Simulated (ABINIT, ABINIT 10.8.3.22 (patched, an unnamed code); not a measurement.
# A GW chain in ABINIT: CaO (Fm-3m)

How does a plane-wave GW calculation on CaO (Fm-3m) run from the first input to the gap?

Main program and level: ABINIT 10.8.3.22 (patched build); PBE and many-body steps on it, plane waves.

Most raw output is cut from this account.

## Step 1: Starting point

It takes space group Fm-3m (No. 225, cubic). The conventional cell has a = 4.807 Å, b = 4.807 Å, c = 4.807 Å, α = 90.00°, β = 90.00°, γ = 90.00°. Nearest to Ca lie 6 O at 2.40 Å. Nearest to O lie 6 Ca at 2.40 Å. Farther neighbours and most contacts between anions are not listed.

The cell and positions are those that the Materials Project relaxed with its own functionals (PBE, PBE+U or r2SCAN), kept fixed.

## Step 2: Ground state

This step: ABINIT 10.8.3.22 (patched build); DFT, PBE, plane waves, norm-conserving pseudopotentials.

The ground-state density comes first.

Contents of run.abi:

```
acell 3*1.0 Angstrom
rprim 
  -0.000000000000 2.403555696000 2.403555696000
  2.403555696000 -0.000000000000 2.403555696000
  2.403555696000 2.403555696000 -0.000000000000
ntypat 2
znucl 20 8
natom 2
typat 1 2
xred 
  0.000000000000 0.000000000000 0.000000000000
  0.500000000000 0.500000000000 0.500000000000
pp_dirpath "pseudos"
pseudos "Ca.upf, O.upf"
ecut 36
ngkpt 8 8 8
nshiftk 1
shiftk 0 0 0
kptopt 1
chksymbreak 0
nband 13
occopt 1
tolvrs 1e-10
nstep 60
prtwf 0
optforces 0
optstress 0
indata_prefix "in"
outdata_prefix "out"
tmpdata_prefix "tmp"
```

Launch:

```console
$ abinit run.abi > log
```

Run time: 25 s. Hardware: 1 MPI rank of Arm Neoverse V1, shared host; peak memory 0.07 GiB.

This step gave:

```
total energy               : -1507.1538 eV
gap                        : 3.662 eV
k of the valence top       : 0, 0, 0
k of the conduction bottom : 0.5, 0.5, 0
least direct gap           : 4.035 eV
```

The gap is indirect, with the least direct gap 0.37 eV higher.

## Step 3: Bands along the symmetry lines

The cheap functional maps the bands first; the places of the edges decide which points the dearer methods must see.

Contents of run.abi:

```
acell 3*1.0 Angstrom
rprim 
  -0.000000000000 2.403555696000 2.403555696000
  2.403555696000 -0.000000000000 2.403555696000
  2.403555696000 2.403555696000 -0.000000000000
ntypat 2
znucl 20 8
natom 2
typat 1 2
xred 
  0.000000000000 0.000000000000 0.000000000000
  0.500000000000 0.500000000000 0.500000000000
pp_dirpath "pseudos"
pseudos "Ca.upf, O.upf"
ecut 36
iscf -2
irdden 1
kptopt 0
nkpt 50
kpt 
  0.00000000 0.00000000 0.00000000
  0.06250000 0.00000000 0.06250000
  0.12500000 0.00000000 0.12500000
  0.18750000 0.00000000 0.18750000
  0.25000000 0.00000000 0.25000000
  0.31250000 0.00000000 0.31250000
  0.37500000 0.00000000 0.37500000
  0.43750000 0.00000000 0.43750000
  0.50000000 0.00000000 0.50000000
  0.51562500 0.03125000 0.51562500
  0.53125000 0.06250000 0.53125000
  0.54687500 0.09375000 0.54687500
  0.56250000 0.12500000 0.56250000
  0.57812500 0.15625000 0.57812500
  0.59375000 0.18750000 0.59375000
  0.60937500 0.21875000 0.60937500
  0.62500000 0.25000000 0.62500000
  0.37500000 0.37500000 0.75000000
  0.32812500 0.32812500 0.65625000
  0.28125000 0.28125000 0.56250000
  0.23437500 0.23437500 0.46875000
  0.18750000 0.18750000 0.37500000
  0.14062500 0.14062500 0.28125000
  0.09375000 0.09375000 0.18750000
  0.04687500 0.04687500 0.09375000
  0.00000000 0.00000000 0.00000000
  0.06250000 0.06250000 0.06250000
  0.12500000 0.12500000 0.12500000
  0.18750000 0.18750000 0.18750000
  0.25000000 0.25000000 0.25000000
  0.31250000 0.31250000 0.31250000
  0.37500000 0.37500000 0.37500000
  0.43750000 0.43750000 0.43750000
  0.50000000 0.50000000 0.50000000
  0.50000000 0.46875000 0.53125000
  0.50000000 0.43750000 0.56250000
  0.50000000 0.40625000 0.59375000
  0.50000000 0.37500000 0.62500000
  0.50000000 0.34375000 0.65625000
  0.50000000 0.31250000 0.68750000
  0.50000000 0.28125000 0.71875000
  0.50000000 0.25000000 0.75000000
  0.50000000 0.21875000 0.71875000
  0.50000000 0.18750000 0.68750000
  0.50000000 0.15625000 0.65625000
  0.50000000 0.12500000 0.62500000
  0.50000000 0.09375000 0.59375000
  0.50000000 0.06250000 0.56250000
  0.50000000 0.03125000 0.53125000
  0.50000000 0.00000000 0.50000000
istwfk *1
nband 15
nbdbuf 2
tolwfr 1e-08
nstep 40
prtwf 0
prtvol 0
indata_prefix "in"
outdata_prefix "out"
tmpdata_prefix "tmp"
```

Launch:

```console
$ abinit run.abi > log
```

Run time: 21 s. Hardware: 1 MPI rank; peak memory 0.08 GiB.

Numbers from this step:

* gap: 3.662 eV
* k of the valence top: 0, 0, 0
* k of the conduction bottom: 0.5, 0, 0.5
* least direct gap: 4.035 eV

The gap is 3.662 eV, as in the run before at this level.

Electronic bands along the path, in eV, zero at the top of the highest filled band; v1 is the highest filled band, c1 the lowest empty one:

| point | v4 | v3 | v2 | v1 | c1 | c2 | c3 | c4 |
| --- | --- | --- | --- | --- | --- | --- | --- | --- |
| Γ | -15.47 | 0.00 | 0.00 | 0.00 | 4.74 | 6.24 | 6.24 | 6.24 |
| halfway | -14.95 | -1.67 | -0.30 | -0.30 | 4.72 | 6.63 | 8.06 | 8.06 |
| X | -15.24 | -1.30 | -0.37 | -0.37 | 3.66 | 8.05 | 8.89 | 9.52 |
| halfway | -15.12 | -1.28 | -0.69 | -0.50 | 4.09 | 8.24 | 8.93 | 9.14 |
| U | -14.87 | -1.33 | -1.20 | -0.78 | 5.15 | 7.99 | 8.56 | 9.04 |
| jump to K | -14.87 | -1.33 | -1.20 | -0.78 | 5.15 | 7.99 | 8.56 | 9.04 |
| halfway | -14.71 | -1.80 | -0.92 | -0.55 | 6.11 | 7.05 | 7.21 | 8.04 |
| Γ | -15.47 | 0.00 | 0.00 | 0.00 | 4.74 | 6.24 | 6.24 | 6.24 |
| halfway | -14.81 | -1.52 | -0.65 | -0.65 | 6.26 | 6.87 | 7.19 | 7.19 |
| L | -14.30 | -2.62 | -1.19 | -1.19 | 7.05 | 8.35 | 8.35 | 8.52 |
| halfway | -14.57 | -2.03 | -1.12 | -1.04 | 6.75 | 6.83 | 8.75 | 8.94 |
| W | -14.86 | -1.27 | -1.05 | -1.05 | 6.32 | 6.32 | 8.39 | 9.53 |
| halfway | -15.04 | -1.25 | -0.84 | -0.66 | 4.49 | 8.28 | 8.30 | 9.41 |
| X | -15.24 | -1.30 | -0.37 | -0.37 | 3.66 | 8.05 | 8.89 | 9.52 |

## Step 4: Empty states on the mesh, 4×4×4 mesh, 37 bands

The sums over transitions need many empty states on a uniform mesh; this step solves for them.

Contents of run.abi:

```
acell 3*1.0 Angstrom
rprim 
  -0.000000000000 2.403555696000 2.403555696000
  2.403555696000 -0.000000000000 2.403555696000
  2.403555696000 2.403555696000 -0.000000000000
ntypat 2
znucl 20 8
natom 2
typat 1 2
xred 
  0.000000000000 0.000000000000 0.000000000000
  0.500000000000 0.500000000000 0.500000000000
pp_dirpath "pseudos"
pseudos "Ca.upf, O.upf"
ecut 36
ngkpt 4 4 4
nshiftk 1
shiftk 0 0 0
kptopt 1
chksymbreak 0
iscf -2
irdden 1
istwfk *1
nband 37
nbdbuf 4
tolwfr 1e-09
nstep 60
prtvol 0
indata_prefix "in"
outdata_prefix "out"
tmpdata_prefix "tmp"
```

Launch:

```console
$ abinit run.abi > log
```

The job ended after 9.3 s (1 MPI rank; peak memory 0.07 GiB).

This step gave:

* gap: 3.662 eV
* k of the valence top: 0, 0, 0
* k of the conduction bottom: 0.5, 0.5, 0
* least direct gap: 4.035 eV
* k points computed: 8
* lowest point of the top converged band, above the valence top: 43.31 eV

On this mesh the gap is 3.662 eV.

## Step 5: Screening, 4×4×4 mesh, 33 bands, screening to 119.7 eV

The RPA dielectric matrix is built and inverted for each q.

This step: RPA screening on PBE, plane waves, norm-conserving pseudopotentials.

run.abi: that of step 4 with these lines changed.

```diff
@@ -20,10 +20,11 @@
 chksymbreak 0
-iscf -2
-irdden 1
 istwfk *1
-nband 37
-nbdbuf 4
-tolwfr 1e-09
-nstep 60
-prtvol 0
+occopt 1
+irdwfk 1
+optdriver 3
+nband 33
+ecuteps 4.4
+inclvkb 2
+awtr 1
+symchi 1
 indata_prefix "in"
```

Launch:

```console
$ abinit run.abi > log
```

Run time: 8.6 s. Hardware: 1 MPI rank; peak memory 0.13 GiB.

This step gave:

```yaml
eps_infinity_with_local_fields_on_this_mesh_along_the_program_s_q_direction: 3.691
the_same_without_local_fields: 4.018
plasma_frequency: 28.19 eV
plane_waves_in_the_screening_matrix: 65
```

Local fields lower ε∞ by 8 %. On a Γ-centred mesh this coarse the value itself is usually too large, while a short band sum pulls it down.

## Step 6: Self-energy, 4×4×4 mesh, 33 bands, screening to 119.7 eV

The self-energy is evaluated for the states that the input lists, and the levels follow from it, in one-shot runs by the linearised quasiparticle equation.

This step: G0W0 on PBE, plane waves, norm-conserving pseudopotentials.

run.abi: that of step 5 with these lines changed.

```diff
@@ -23,8 +23,17 @@
 irdwfk 1
-optdriver 3
+optdriver 4
 nband 33
+gwcalctyp 0
+ecutsigx 36
+symsigma 1
+nkptgw 2
+kptgw 
+  0.0000000000 0.0000000000 0.0000000000
+  0.5000000000 0.5000000000 0.0000000000
+bdgw 
+  6 12
+  7 10
 ecuteps 4.4
-inclvkb 2
-awtr 1
-symchi 1
+irdscr 1
+ppmodel 1
 indata_prefix "in"
```

Launch:

```console
$ abinit run.abi > log
```

It took 3.7 s on 1 MPI rank; peak memory 0.14 GiB.

This step gave:

```
G0W0 gap on the points computed              : 5.74 eV
starting gap on the mesh                     : 3.662 eV
k of the valence top                         : 0, 0, 0
k of the conduction bottom                   : 0.5, 0.5, 0
Z at the valence top                         : 0.794
Z at the conduction bottom                   : 0.852
least direct G0W0 gap on the computed points : 6.041 eV
```

The gap on the mesh goes from 3.66 eV to 5.74 eV, a correction of +2.08 eV.

Limits: finite bands, cutoff and mesh; coarse k mesh. v1 is the top filled band, c1 the lowest empty one. Levels before and after the correction, in eV, zero at the valence-band top of each column:

|  | conduction bottom | valence top |
| --- | --- | --- |
| Kohn-Sham | 3.66 | 0.00 |
| G0W0 | 5.74 | 0.00 |

|  | level | energy (eV) |
| --- | --- | --- |
| Kohn-Sham | Γ v3-v1 | 0.000 |
| Kohn-Sham | Γ c1 | 4.745 |
| Kohn-Sham | Γ c2-c4 | 6.237 |
| Kohn-Sham | (0.5 0.5 0) v2-v1 | -0.374 |
| Kohn-Sham | (0.5 0.5 0) c1 | 3.662 |
| Kohn-Sham | (0.5 0.5 0) c2 | 8.050 |
| G0W0 | Γ v3-v1 | 0.000 |
| G0W0 | Γ c1 | 6.041 |
| G0W0 | Γ c2-c4 | 9.105 |
| G0W0 | (0.5 0.5 0) v2-v1 | -0.501 |
| G0W0 | (0.5 0.5 0) c1 | 5.740 |
| G0W0 | (0.5 0.5 0) c2 | 11.216 |

## Step 7: Where the time went

Times are wall times on 1 MPI rank of Arm Neoverse V1, shared host, good to a factor of about two.

| step | time | share | memory (GiB) |
| --- | --- | --- | --- |
| ground state | 25 s | 37 % | 0.07 |
| bands along the symmetry lines | 21 s | 31 % | 0.08 |
| empty states on the mesh | 9.3 s | 14 % | 0.07 |
| screening | 8.6 s | 13 % | 0.13 |
| self-energy | 3.7 s | 5 % | 0.14 |

## Step 8: Summary of results

| Property | Result |
| --- | --- |
| PBE gap | 3.66 eV, indirect |
| G0W0 gap on the mesh | 5.74 eV |
| GW settings | 4×4×4 mesh, 33 bands, screening to 119.7 eV, Godby-Needs plasmon pole |
| known limits | not at the basis limit; coarse k mesh |

In words: G0W0 moves the gap on the mesh from 3.66 eV to 5.74 eV (+2.08 eV), with Z of 0.79 and 0.85 at the edges. Local fields lower the RPA ε∞ on this mesh from 4.02 to 3.69; a Γ-centred mesh this coarse tends to raise both, most where the direct gap is narrow, while a short band sum lowers them. Only 2 of the mesh's irreducible points were corrected, so a valley elsewhere could overtake. Bands and cutoff are finite, so the gap is not at the basis limit. The miss can reach some tenths of an eV and take either sign; the mesh is an error of its own. In the G0W0 run levels were corrected at 2 k points alone, so a gap called «on the mesh» is the least over those, and an edge elsewhere would be missed. The 4×4×4 mesh is coarse for this cell, which bears on the long-range parts of exchange and screening.

[Paths, hosts, dates, memory and timing lines, banners, echoed tables and standing remarks are left out of the program output.]

[Logs are printed without paths, hosts, clocks, repeated set-up lines and the standing remarks that a program may print on its own settings, such as how far it seeks lower states.]

[Runs of the session that timed out or met a known fault of the program may be left out.]

[Hosts, paths, dates, database ids (printed as entryN), source tags and the programs' standing remarks are cut or masked in the printed files.]

[G0W0 gaps are taken among the corrected bands and points alone; a level outside them can change the order at an edge.]

[Where the unnamed code stands beside ABINIT at settings called matched, ABINIT's density can come from a denser mesh and the files from another edition; pairs whose starting gaps differed by over 0.03 eV were left out, so agreement reads better than it is.]
